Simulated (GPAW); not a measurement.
# Optical response of W, part 2 of 2

Aim: the dielectric function of W, and the optical constants that follow from it.

GPAW 26.7.0; DFT, PBE, plane-wave PAW (GPAW data sets), scalar-relativistic, RPA, optical limit.

So far. Step 2 (Ground state): There are states at the Fermi level within the smearing, so the occupations stay smeared and the carriers get a Drude term.

## Step 4: Dielectric function, RPA (continued)

The Im ε, E ∥ x has structure finer than the step of the table below, so its rows give means over 1 eV, whole bins alone (the curve runs from 0.305 to 36 eV). Peaks (eV: height): 1.0: 19.3, 1.9: 21.9, 5.2: 22.1.

Sum at mesh points, not converged in k. Im ε, E ∥ x against photon energy; means over each step:

| photon energy (eV) | Im ε, E ∥ x |
| --- | --- |
| 1 | 17.6 |
| 2 | 18.9 |
| 3 | 16.8 |
| 4 | 16.1 |
| 5 | 19.7 |
| 6 | 11.9 |
| 7 | 5.76 |
| 8 | 3.70 |
| 9 | 3.41 |
| 10 | 3.85 |
| 11 | 3.74 |
| 12 | 3.03 |
| 13 | 2.48 |
| 14 | 1.81 |
| 15 | 1.59 |
| 16 | 1.69 |
| 17 | 1.79 |
| 18 | 1.37 |
| 19 | 1.09 |
| 20 | 0.565 |
| 21 | 0.400 |
| 22 | 0.397 |
| 23 | 0.301 |
| 24 | 0.215 |
| 25 | 0.158 |
| 26 | 0.154 |
| 27 | 0.126 |
| 28 | 0.101 |
| 29 | 0.0899 |
| 30 | 0.0693 |
| 31 | 0.0666 |
| 32 | 0.0735 |
| 33 | 0.0658 |
| 34 | 0.0550 |
| 35 | 0.0455 |

Values under 1 per cm are given as 1; sum at mesh points, not converged in k. The absorption coefficient, E ∥ x by photon energy:

| photon energy (eV) | absorption coefficient, E ∥ x (1/cm) |
| --- | --- |
| 1.01 | 3.1e5 |
| 1.99 | 5.5e5 |
| 3.02 | 7.5e5 |
| 3.98 | 9.8e5 |
| 4.98 | 1.5e6 |
| 6.02 | 2.0e6 |
| 6.99 | 1.8e6 |
| 8.03 | 1.5e6 |
| 9.02 | 1.5e6 |
| 10.03 | 1.5e6 |
| 11.03 | 1.8e6 |
| 12.02 | 1.9e6 |
| 13.00 | 2.0e6 |
| 14.04 | 1.8e6 |
| 14.96 | 1.8e6 |
| 16.03 | 1.7e6 |
| 16.96 | 2.0e6 |
| 18.05 | 2.1e6 |
| 18.97 | 2.1e6 |
| 20.06 | 1.8e6 |
| 20.95 | 1.5e6 |
| 22.02 | 1.3e6 |
| 23.01 | 1.1e6 |
| 24.04 | 8.1e5 |
| 24.97 | 4.6e5 |
| 25.94 | 4.0e5 |
| 26.95 | 3.0e5 |
| 28.00 | 2.2e5 |
| 28.92 | 1.9e5 |
| 30.07 | 1.3e5 |
| 31.07 | 1.3e5 |
| 31.90 | 1.5e5 |
| 32.98 | 1.3e5 |
| 34.10 | 1.0e5 |
| 35.03 | 86663 |
| 36.00 | 83765 |

The Im ε, E ∥ x has structure finer than the step of the table below, so its rows give means over 1 eV, whole bins alone (the curve runs from 0.305 to 36 eV). Peaks (eV: height): without local fields 1.0: 19.3, 1.9: 21.9, 5.2: 21.9; with local fields 1.0: 19.3, 1.9: 21.9, 5.2: 22.1.

Sum at mesh points, not converged in k. Table of Im ε, E ∥ x by photon energy; means over each step:

| photon energy (eV) | without local fields | with local fields |
| --- | --- | --- |
| 1 | 17.6 | 17.6 |
| 2 | 18.9 | 18.9 |
| 3 | 16.8 | 16.8 |
| 4 | 16.1 | 16.1 |
| 5 | 19.6 | 19.7 |
| 6 | 11.8 | 11.9 |
| 7 | 5.71 | 5.76 |
| 8 | 3.67 | 3.70 |
| 9 | 3.39 | 3.41 |
| 10 | 3.79 | 3.85 |
| 11 | 3.64 | 3.74 |
| 12 | 2.93 | 3.03 |
| 13 | 2.40 | 2.48 |
| 14 | 1.75 | 1.81 |
| 15 | 1.59 | 1.59 |
| 16 | 1.85 | 1.69 |
| 17 | 2.02 | 1.79 |
| 18 | 1.51 | 1.37 |
| 19 | 1.18 | 1.09 |
| 20 | 0.606 | 0.565 |
| 21 | 0.434 | 0.400 |
| 22 | 0.436 | 0.397 |
| 23 | 0.340 | 0.301 |
| 24 | 0.247 | 0.215 |
| 25 | 0.195 | 0.158 |
| 26 | 0.206 | 0.154 |
| 27 | 0.183 | 0.126 |
| 28 | 0.156 | 0.101 |
| 29 | 0.142 | 0.0899 |
| 30 | 0.113 | 0.0693 |
| 31 | 0.115 | 0.0666 |
| 32 | 0.128 | 0.0735 |
| 33 | 0.113 | 0.0658 |
| 34 | 0.100 | 0.0550 |
| 35 | 0.106 | 0.0455 |

Sum at mesh points, not converged in k. Reflectivity at normal incidence, E ∥ x against photon energy; read off at these points:

photon energy (eV), reflectivity at normal incidence, E ∥ x (%) and a bar:
```
      1.0       52.8 #########################
      1.9       50.6 ########################
      2.0       50.0 ########################
      3.0       46.7 ######################
      4.0       45.9 ######################
      5.0       52.6 #########################
      5.8       63.2 ##############################
      6.0       62.2 ##############################
      7.0       60.5 #############################
      8.0       48.3 #######################
      9.0       39.0 ##################
     10.0       32.2 ###############
     11.0       38.7 ##################
     12.0       40.8 ###################
     13.0       43.2 #####################
     14.0       42.5 ####################
     15.0       33.4 ################
     16.0       26.8 #############
     17.0       33.1 ################
     18.0       37.4 ##################
     19.0       41.6 ####################
     20.0       53.9 ##########################
     21.0       48.0 #######################
     22.0       36.2 #################
     23.0       37.2 ##################
     24.0       30.8 ###############
     25.0       17.4 ########
     26.0       10.7 #####
     27.0        7.2 ###
     28.0        4.7 ##
     29.0        3.0 #
     30.0        2.1 #
     31.0        1.2 #
     32.0        0.8 
     33.0        0.5 
     34.0        0.3 
     35.0        0.1 
     36.0        0.0
```

The loss function −Im 1/ε at q → 0, E ∥ x has structure finer than the step of the table below, so its rows give means over 2 eV, whole bins alone (the curve runs from 0.305 to 36 eV). Peaks (eV: height): 24.3: 5.29.

Sum at mesh points, not converged in k. Table of loss function −Im 1/ε at q → 0, E ∥ x by energy loss; means over each step:

| energy loss (eV) | loss function −Im 1/ε at q → 0, E ∥ x |
| --- | --- |
| 2 | 0.0464 |
| 4 | 0.0545 |
| 6 | 0.0609 |
| 8 | 0.167 |
| 10 | 0.248 |
| 12 | 0.258 |
| 14 | 0.388 |
| 16 | 0.524 |
| 18 | 0.504 |
| 20 | 0.686 |
| 22 | 1.90 |
| 24 | 4.15 |
| 26 | 1.88 |
| 28 | 0.589 |
| 30 | 0.231 |
| 32 | 0.142 |
| 34 | 0.0846 |

At chosen wavelengths:

| wavelength (nm) | n | k | R (%) | 1/α |
| --- | --- | --- | --- | --- |
| 1064 | 3.14 | 2.558 | 47.0 | 33 nm |
| 800 | 4.11 | 2.241 | 47.2 | 28 nm |
| 532 | 3.62 | 2.233 | 45.0 | 19 nm |
| 450 | 3.68 | 2.470 | 47.4 | 14 nm |
| 405 | 3.44 | 2.442 | 46.4 | 13 nm |
| 308 | 3.29 | 2.425 | 45.8 | 10 nm |
| 193 | 1.35 | 3.012 | 63.1 | 5.1 nm |

A polished face would reflect 47 % of daylight and look light grey (CIE x = 0.319, y = 0.326 under D65).

## Step 5: What came out

| Item | Value |
| --- | --- |
| centre of weight of the strongest loss peak in the window, first axis | 24.2 eV |

In words: At this level (PBE, RPA) W is a metal. The mesh is too coarse to trust the carriers' weight, the reflectivity or the colour to better than tens of per cent. A polished face would reflect 47 % of daylight and look light grey (CIE x = 0.319, y = 0.326 under D65). The carriers' damping of 0.05 eV is typed, not computed; it shapes the response at the lowest energies. Spin-orbit coupling is left out although heavy atoms are present. In this version of GPAW the matrix elements of the optical limit are incomplete, which can lower ε − 1 by up to a tenth where first-row anions or d states rule, and shift it by more in d metals. GPAW's carrier term has the form −ωp²/(ω + i·rate)², which damps like twice the rate and fails at low energy, so the curves leave the lowest energies out. The sum runs over mesh points 0.13 Å⁻¹ apart with no interpolation, so peaks are partly noise of the mesh, and the Drude plasma energy, a sum over the Fermi surface, isn't converged.

Measured cost of the runs behind these results (GPAW, PBE, W, 1 atom, cutoff 500 eV), all on 1 thread of Arm Neoverse V2, shared host:

| run | k-mesh | local-field cutoff | wall time |
| --- | --- | --- | --- |
| SCF | 12×12×12 | – | 6 s |
| states at fixed density | 21×21×21 | – | 39 s |
| dielectric function | 21×21×21 | 60 eV | 10 s |

Each time is that of one step. Some steps read the files of earlier runs, which need not all be listed here.

[Machine, clock and banner lines and Python warnings are left out of the logs.]

[Logs are printed without paths, hosts, clocks, repeated set-up lines and the standing remarks that a program may print on its own settings, such as how far it seeks lower states.]

[Hosts, paths, dates, database ids (printed as entryN), source tags and the programs' standing remarks are cut or masked in the printed files.]
